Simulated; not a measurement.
# Li_i (8-fold void) (+1) in a 54-atom cell of LiF (Fm-3m)

One charge state (+1) of a self-interstitial in LiF (Fm-3m), run in a cell of 54 host atoms with 1 Li put in.

Program: an electronic-structure code. Level of theory: plane-wave PAW DFT, PBEsol and HSE06; relaxation and single points of a defect supercell at fixed charge in a uniform background. Results are calculated unless marked as measured.

## (1) Set-up

The cell holds 55 atoms: 28 Li and 27 F. Its edges and angles: a = 8.499 Å, b = 8.499 Å, c = 8.499 Å, α = 60.0°, β = 60.0°, γ = 60.0°. It derives from LiF (space group Fm-3m). Nearest the centre at fractional (0.083, 0.750, 0.750): Li55 at 0.00 Å, Li17 at 1.73 Å, F54 at 1.73 Å, F16 at 1.73 Å, F12 at 1.73 Å, Li5 at 1.73 Å, Li13 at 1.73 Å, Li35 at 1.73 Å. The cell carries charge +1.

Structure file:

```xyz
55
Lattice="0.0000 6.0099 6.0099 6.0099 0.0000 6.0099 6.0099 6.0099 0.0000" Properties=species:S:1:pos:R:3 pbc="T T T"
Li    0.0000    0.0000    0.0000
F     2.0033    2.0033    2.0033
Li    2.0033    2.0033    0.0000
F     4.0066    4.0066    2.0033
Li    4.0066    4.0066    0.0000
F     6.0099    6.0099    2.0033
Li    2.0033    0.0000    2.0033
F     4.0066    2.0033    4.0066
Li    4.0066    2.0033    2.0033
F     6.0099    4.0066    4.0066
Li    6.0099    4.0066    2.0033
F     8.0132    6.0099    4.0066
Li    4.0066    0.0000    4.0066
F     6.0099    2.0033    6.0099
Li    6.0099    2.0033    4.0066
F     8.0132    4.0066    6.0099
Li    8.0132    4.0066    4.0066
F    10.0165    6.0099    6.0099
Li    0.0000    2.0033    2.0033
F     2.0033    4.0066    4.0066
Li    2.0033    4.0066    2.0033
F     4.0066    6.0099    4.0066
Li    4.0066    6.0099    2.0033
F     6.0099    8.0132    4.0066
Li    2.0033    2.0033    4.0066
F     4.0066    4.0066    6.0099
Li    4.0066    4.0066    4.0066
F     6.0099    6.0099    6.0099
Li    6.0099    6.0099    4.0066
F     8.0132    8.0132    6.0099
Li    4.0066    2.0033    6.0099
F     6.0099    4.0066    8.0132
Li    6.0099    4.0066    6.0099
F     8.0132    6.0099    8.0132
Li    8.0132    6.0099    6.0099
F    10.0165    8.0132    8.0132
Li    0.0000    4.0066    4.0066
F     2.0033    6.0099    6.0099
Li    2.0033    6.0099    4.0066
F     4.0066    8.0132    6.0099
Li    4.0066    8.0132    4.0066
F     6.0099   10.0165    6.0099
Li    2.0033    4.0066    6.0099
F     4.0066    6.0099    8.0132
Li    4.0066    6.0099    6.0099
F     6.0099    8.0132    8.0132
Li    6.0099    8.0132    6.0099
F     8.0132   10.0165    8.0132
Li    4.0066    4.0066    8.0132
F     6.0099    6.0099   10.0165
Li    6.0099    6.0099    8.0132
F     8.0132    8.0132   10.0165
Li    8.0132    8.0132    8.0132
F    10.0165   10.0165   10.0165
Li    9.0148    5.0082    5.0082
```

The host's dielectric constants go in as inputs: 2.09 for the electrons alone, 9.46 with the ions, from a response run on this crystal (DFPT, PBEsol) at that run's own cell.

The cell's shortest repeat is 8.5 Å.

## (2) Relaxation, PBEsol

Random displacements of about 0.05 Å break the site symmetry at the start, so that the relaxation can reach a distorted minimum if there is one. Forces are taken at one point at (¼, ¼, ¼). The cell holds 1 electron fewer than the neutral one, with a uniform background that keeps it neutral on the whole.

Contents of qp1.relax/input.yaml:

```yaml
crystal:
  lattice:
    - [0.0, 2.00329385, 2.00329385]
    - [2.00329385, 0.0, 2.00329385]
    - [2.00329385, 2.00329385, 0.0]
  atoms:
    - { symbol: Li, position: [0.0, 0.0, 0.0] }
    - { symbol: F, position: [0.5, 0.5, 0.5] }
  supercell: [3, 3, 3]
  defects: [{ interstitial: { symbol: Li, position: [0.083333, 0.75, 0.75] } }]
total_charge: 1
basis:
  ecutwfc: 420
  xc_grid: 2
hamiltonian:
  xc: pbesol
  pseudopotentials: { kind: paw, paw: { folder: soft_1 }, xc_functional: pbe }
kpoints:
  mp_grid: { grid: [1, 1, 1], shift: [0.25, 0.25, 0.25] }
scf:
  occupations: { method: fixed }
  max_iter: 80
output:
  forces: true
  charged_corrections:
    epsilon: 2.09
    static_epsilon: 9.46
    defect_position: [0.083333, 0.75, 0.75]
relax:
  f_tol: 0.02
  max_steps: 60
  random_displacement: { amplitude: 0.05, seed: 2154 }
checkpoint:
  write: "../qp1.relax.run"
  compress: false
  write_wavefunctions: true
  write_every: 100000
```

Run with:

```
$ dft run input.yaml --threads 8 --pin off --max-ram 18841MiB --backend cpu --events-out ev --progress --plain --runs-dir out
```

Numbers of over 12 decimals in the logs are rounded to 6 here.

Output:

```text
[... repeated set-up lines and file paths are left out, and long positions are rounded to six places ...]
Engine: dft, aarch64-unknown-linux-gnu
Pseudopotentials: kind: paw
Pseudopotential: Li, paw, valence charge 3, recommended cutoff 420 eV (normal), soft_1/Li.paw
Pseudopotential: F, paw, valence charge 7, recommended cutoff 420 eV (normal), soft_1/F.paw
Functional definition: PBEsol
  exchange = pbesol_x
  correlation = pbesol_c
Crystal: 55 atoms, lattice volume = 434.138 Å³
Basis set: ecut = 420 eV, 8441 PW (Γ), exchange–correlation on 120×120×120 points (8 copies of the dense FFT grid, shifted against one another)
Bands: 191, of which v1, the nominal top of the filled ones, is band 136 counted from 1 (135 counted from 0)
Symmetry: 1 space group operations
k-points: 1
Non-local potential: Li, projectors of the file, l = 0: 3, l = 1: 2, l = 2: 1
Non-local potential: F, projectors of the file, l = 0: 2, l = 1: 2, l = 2: 1
PAW form: soft (Blöchl's): semilocal exchange-correlation on the pseudo side does not see the compensation charge
PAW frozen core: F, regenerated for the run's functional, and the local potential with it (the file was generated under x = pbe(κ = 0.804, μ = 0.219515), c = pbe(β = 0.066725))
PAW one-centre angular grid: Li, 110 points (default); XC on 64 Gauss nodes
PAW one-centre angular grid: F, 110 points (default); XC on 64 Gauss nodes
Initial density: superposition of atomic densities (chi_scale 0.1, normalization cell, long waves kept (reshape's long-wave potential 0.26 eV rms))
Initial wavefunctions: pseudopotential atomic-orbital guess
Functional: x = pbesol(κ = 0.804, μ = 0.123457), c = pbesol(β = 0.046)
SCF iter   1: F=—  HF=-27380.737919 eV  |F-HF|=—  |Δ(HF+E_count)|=         —  Δρ=6.43e-2  dr2=1.11e1  ethr=3.10e-3  ⟨swp⟩=4.0  Hψ=661  notcnv=0  defer=51
preconditioner: auto → Resta (q_TF=auto, 2.524 Å⁻¹)  ε∞=2.8  [insulator: Δε(μ)=7.725 eV  Ē_g=19.617 eV  n_scr=112 (ndim 8)  ℏωp=26.2 eV  f_vac=0.000  ε∞_Penn≈2.8]
SCF iter   2: F=—  HF=-27381.840378 eV  |F-HF|=—  |Δ(HF+E_count)|=    1.10e0  Δρ=3.56e-2  dr2=3.27e0  ethr=3.10e-3  ⟨swp⟩=2.0  Hψ=283  notcnv=0  defer=49
SCF iter   3: F=—  HF=-27382.685169 eV  |F-HF|=—  |Δ(HF+E_count)|=   8.45e-1  Δρ=1.63e-2  dr2=6.28e-1  ethr=1.20e-3  ⟨swp⟩=3.0  Hψ=260  notcnv=0  defer=53
SCF iter   4: F=—  HF=-27382.570481 eV  |F-HF|=—  |Δ(HF+E_count)|=   1.15e-1  Δρ=2.13e-3  dr2=1.02e-2  ethr=2.31e-4  ⟨swp⟩=2.0  Hψ=282  notcnv=0  defer=53
SCF iter   5: F=—  HF=-27382.585389 eV  |F-HF|=—  |Δ(HF+E_count)|=   1.49e-2  Δρ=4.44e-4  dr2=5.06e-4  ethr=3.75e-6  ⟨swp⟩=2.0  Hψ=283  notcnv=0  defer=53
SCF iter   6: F=—  HF=-27382.585930 eV  |F-HF|=—  |Δ(HF+E_count)|=   5.41e-4  Δρ=2.62e-4  dr2=1.60e-4  ethr=1.86e-7  ⟨swp⟩=2.0  Hψ=252  notcnv=0  defer=52
SCF iter   7: F=-27382.585911 eV  HF=-27382.585904 eV  |F-HF|=6.23e-6  |Δ(HF+E_count)|=   2.62e-5  Δρ=3.68e-5  dr2=2.94e-6  ethr=3.68e-9  ⟨swp⟩=2.0  Hψ=580  notcnv=0
SCF 1 converged in 7 iterations: F = -27382.585911 eV  dr2 = 2.94e-6
  greatest PAW one-centre occupation: 1.001 electrons in one spin orbital (limit 2), on the Li atom at site 54 (counted from 0), in its partial waves of l = 0
relax step   1: F+E_penalty+E_count = -27382.58591051 eV  Δ(F+E_penalty+E_count) = +0.000e0 eV  max|allowed force component| = 2.082e0 eV/Å  Δτ_max = 0.0000 Å  (7 SCF iters, dr2 threshold 1.00e-5 eV, accepted)
[... the SCF cycles and remarks between the steps are left out from here to the last step ...]
relax step   2: F+E_penalty+E_count = -27383.81879524 eV  Δ(F+E_penalty+E_count) = -1.233e0 eV  max|allowed force component| = 1.504e0 eV/Å  Δτ_max = 0.0837 Å  (5 SCF iters, dr2 threshold 1.00e-4 eV, accepted)
relax step   3: F+E_penalty+E_count = -27385.03727981 eV  Δ(F+E_penalty+E_count) = -1.218e0 eV  max|allowed force component| = 5.059e-1 eV/Å  Δτ_max = 0.2000 Å  (6 SCF iters, dr2 threshold 1.00e-4 eV, accepted)
relax step   4: F+E_penalty+E_count = -27385.22862711 eV  Δ(F+E_penalty+E_count) = -1.913e-1 eV  max|allowed force component| = 2.049e-2 eV/Å  Δτ_max = 0.1295 Å  (6 SCF iters, dr2 threshold 2.90e-5 eV, accepted)
relax step   5: F+E_penalty+E_count = -27385.22862854 eV  Δ(F+E_penalty+E_count) = -1.428e-6 eV  max|allowed force component| = 2.071e-2 eV/Å  Δτ_max = 0.0000 Å  (4 SCF iters, accepted)
SCF iter   1: F=—  HF=-27385.228639 eV  |F-HF|=—  |Δ(HF+E_count)|=         —  Δρ=6.37e-4  dr2=7.49e-4  ethr=4.10e-6  ⟨swp⟩=4.0  Hψ=334  notcnv=0  defer=53
SCF iter   2: F=—  HF=-27385.228866 eV  |F-HF|=—  |Δ(HF+E_count)|=   2.28e-4  Δρ=3.35e-4  dr2=2.19e-4  ethr=2.75e-7  ⟨swp⟩=1.0  Hψ=199  notcnv=0  defer=51
SCF iter   3: F=—  HF=-27385.228969 eV  |F-HF|=—  |Δ(HF+E_count)|=   1.03e-4  Δρ=1.21e-4  dr2=3.72e-5  ethr=8.04e-8  ⟨swp⟩=2.0  Hψ=271  notcnv=0  defer=46
SCF iter   4: F=—  HF=-27385.229141 eV  |F-HF|=—  |Δ(HF+E_count)|=   1.72e-4  Δρ=1.84e-5  dr2=7.48e-7  ethr=1.37e-8  ⟨swp⟩=2.0  Hψ=251  notcnv=0  defer=46
SCF iter   5: F=-27385.229142 eV  HF=-27385.229142 eV  |F-HF|=2.54e-8  |Δ(HF+E_count)|=   6.28e-7  Δρ=5.17e-6  dr2=6.62e-8  ethr=3.68e-11  ⟨swp⟩=4.0  Hψ=487  notcnv=0
SCF 6 converged in 5 iterations: F = -27385.229142 eV  dr2 = 6.62e-8
relax step   6: F+E_penalty+E_count = -27385.22914189 eV  Δ(F+E_penalty+E_count) = -5.133e-4 eV  max|allowed force component| = 6.544e-3 eV/Å  Δτ_max = 0.0092 Å  (5 SCF iters, accepted)
NSCF: frozen V_eff on 1 k-points
the band table was solved once a step of the walk had ended and its energy, with any forces and stress, was formed, with the checks that follow a solve (913 applications of the Hamiltonian). They found nothing against the state; [...]
SCF converged after 5 iterations
Free energy (F): -27385.229142 eV
Harris-Foulkes:  -27385.229142 eV  (|F-HF|=2.54e-8)
Internal energy: -27385.229142 eV  (E = F + TS)
E sigma→0 (E₀):  -27385.229142 eV
Fermi energy:    1.126245 eV
--- Per-component energies (eV) ---
  E_band       = -3190.622608
  E_kinetic    = 5839.746366
  E_local      = -17555.267166  (includes V_loc(G=0)·N_el)
  E_nonlocal   = 1821.602906
  E_hartree    = 6066.864265
  E_xc         = -2321.890314
  E_vxc        = -2999.636125  (∫ρ·V_xc dr)
  E_paw        = -5987.904819  (= ΣΔE_a)
  E_vpaw       = -2430.800700  (= ΣTr[D̂ρ^β])
  E_aug_tail   = 0.026522  (compensation charges beyond the density's cutoff)
  E_ewald      = -15249.552855
  E_core_change = 1.145952  (= ΣΔE_core)
  E_smearing   = -0.000000  (= −TS)
  E_closure    = 0.000000  (closes the sum)
  E_deformation_potential = 16.159297  (in the stress; not in F)
  Σ components = -27385.229142   (vs F -27385.229142, Δ=0.00e0)
--- Forces (eV/Å), atoms counted from 1 ---
  atom   1  Li     0.00071818    -0.00016443     0.00036328
  atom   2  F     -0.00002287    -0.00003261     0.00008679
  [... 2 atoms left out ...]
  atom   5  Li    -0.00044616     0.00029854    -0.00015828
  [... 6 atoms left out ...]
  atom  12  F     -0.00282837     0.00156975    -0.00300641
  atom  13  Li    -0.00012525    -0.00023612    -0.00001152
  [... 2 atoms left out ...]
  atom  16  F     -0.00361166    -0.00170470     0.00235189
  atom  17  Li    -0.00046279    -0.00055674    -0.00032570
  atom  18  F     -0.00350563    -0.00281956    -0.00188057
  [... 16 atoms left out ...]
  atom  35  Li     0.00037933    -0.00049629    -0.00011664
  [... 12 atoms left out ...]
  atom  48  F      0.00027780    -0.00034078    -0.00021450
  [... 5 atoms left out ...]
  atom  54  F     -0.00102540     0.00102802     0.00051742
  atom  55  Li     0.00654504     0.00210217     0.00325583
  max |Σ_I F_I| component: 6.07e-5 eV/Å
--- Charged-cell corrections in eV (Makov–Payne, q = +1.000 e, ε = 9.460) ---
  F (periodic)     = -27385.229142  (uncorrected; the corrections below are reported, never added to it)
  E_corr1          = +0.290309  (monopole, q²α_M/2εL)
  F Makov-Payne    = -27384.938833  (F + E_corr1; no measured alignment; for a localised charge, not one spread in a band: unchecked)
  no potential alignment in this run, which stands beside a crystal: run the host's input off dft write-host-input, and read the two finished runs by dft place-levels (neither reads a slab, a wire or a sheet, whose cell leaves a vacuum)
--- Band table (eV) ---
  k-point 0: bands = ["-39.5932", "-39.3793", "-39.3719", "-39.3716", [... 183 left out ...] "18.4442", "18.4898", "18.4903", "18.9945"]
--- Relaxed structure (6 steps of the walk, 6 accepted, 0 SCFs on fresh bases) ---
  F+E_penalty+E_count = -27385.22914189 eV   max|allowed force component| = 6.544e-3 eV/Å
  atoms:
    - { symbol: Li, position: [-0.001352, 0.002399, 0.003053] }
    - { symbol: F, position: [0.165543, 0.167195, 0.167830] }
    [... 2 atoms left out ...]
    - { symbol: Li, position: [-0.018093, 0.052773, 0.649951] }
    [... 6 atoms left out ...]
    - { symbol: F, position: [0.165906, 0.500555, 0.833996] }
    - { symbol: Li, position: [-0.018078, 0.649364, 0.053420] }
    [... 2 atoms left out ...]
    - { symbol: F, position: [0.165754, 0.833423, 0.501231] }
    - { symbol: Li, position: [-0.018556, 0.648936, 0.649513] }
    - { symbol: F, position: [0.165584, 0.833147, 0.833873] }
    [... 16 atoms left out ...]
    - { symbol: Li, position: [0.385228, 0.649343, 0.650029] }
    [... 12 atoms left out ...]
    - { symbol: F, position: [0.831266, 0.498711, 0.834323] }
    [... 5 atoms left out ...]
    - { symbol: F, position: [0.832881, 0.833422, 0.834024] }
    - { symbol: Li, position: [0.082253, 0.749832, 0.750524] }
```

Elapsed: 9.6 s, on 8 threads of Arm Neoverse V2, shared host; peak memory 0.83 GiB; 64 s of CPU time.

Step by step:

| step | energy less that of the first step (eV) | largest force component (eV/Å) |
| --- | --- | --- |
| 1 | 0.0000 | 2.0824 |
| 2 | -1.2329 | 1.5043 |
| 3 | -2.4514 | 0.5059 |
| 4 | -2.6427 | 0.0205 |
| 5 | -2.6427 | 0.0207 |
| 6 | -2.6432 | 0.0065 |

The atoms that moved most (Å, from the sites as typed, ahead of the random displacement, the mean shift of all atoms taken out):

| atom | dx | dy | dz | length |
| --- | --- | --- | --- | --- |
| Li17 | -0.215 | -0.215 | -0.215 | 0.372 |
| Li13 | 0.212 | 0.212 | -0.209 | 0.366 |
| Li5 | 0.212 | -0.209 | 0.212 | 0.365 |
| Li35 | -0.209 | 0.212 | 0.211 | 0.365 |
| Li25 | -0.010 | 0.028 | -0.010 | 0.031 |
| Li23 | 0.010 | 0.010 | 0.028 | 0.031 |
| Li37 | 0.028 | -0.010 | -0.010 | 0.031 |
| Li21 | -0.010 | -0.010 | 0.028 | 0.031 |

The largest force component ends at 0.0065 eV/Å, within the tolerance of 0.02 eV/Å. The energy fell by 2.64 eV, counted from the randomly displaced start.

Neighbours of Li55 at the end:

| atom | distance (Å) |
| --- | --- |
| F12 | 1.730 |
| F16 | 1.730 |
| F54 | 1.731 |
| F18 | 1.735 |
| Li17 | 2.101 |
| Li13 | 2.102 |
| Li5 | 2.102 |
| Li35 | 2.103 |

[end of part 1 of 2]

[Logs are printed without paths, hosts, clocks, repeated set-up lines and the standing remarks that a program may print on its own settings, such as how far it seeks lower states.]

[Hosts, paths, dates, database ids (printed as entryN), source tags and the programs' standing remarks are cut or masked in the printed files.]

[A defect's name tells the site on which it was built; relaxed atoms can leave that site.]

[For some hosts the program warned that the k-mesh of the response run may be too coarse for force constants and the static dielectric constant; such warnings are not shown here.]
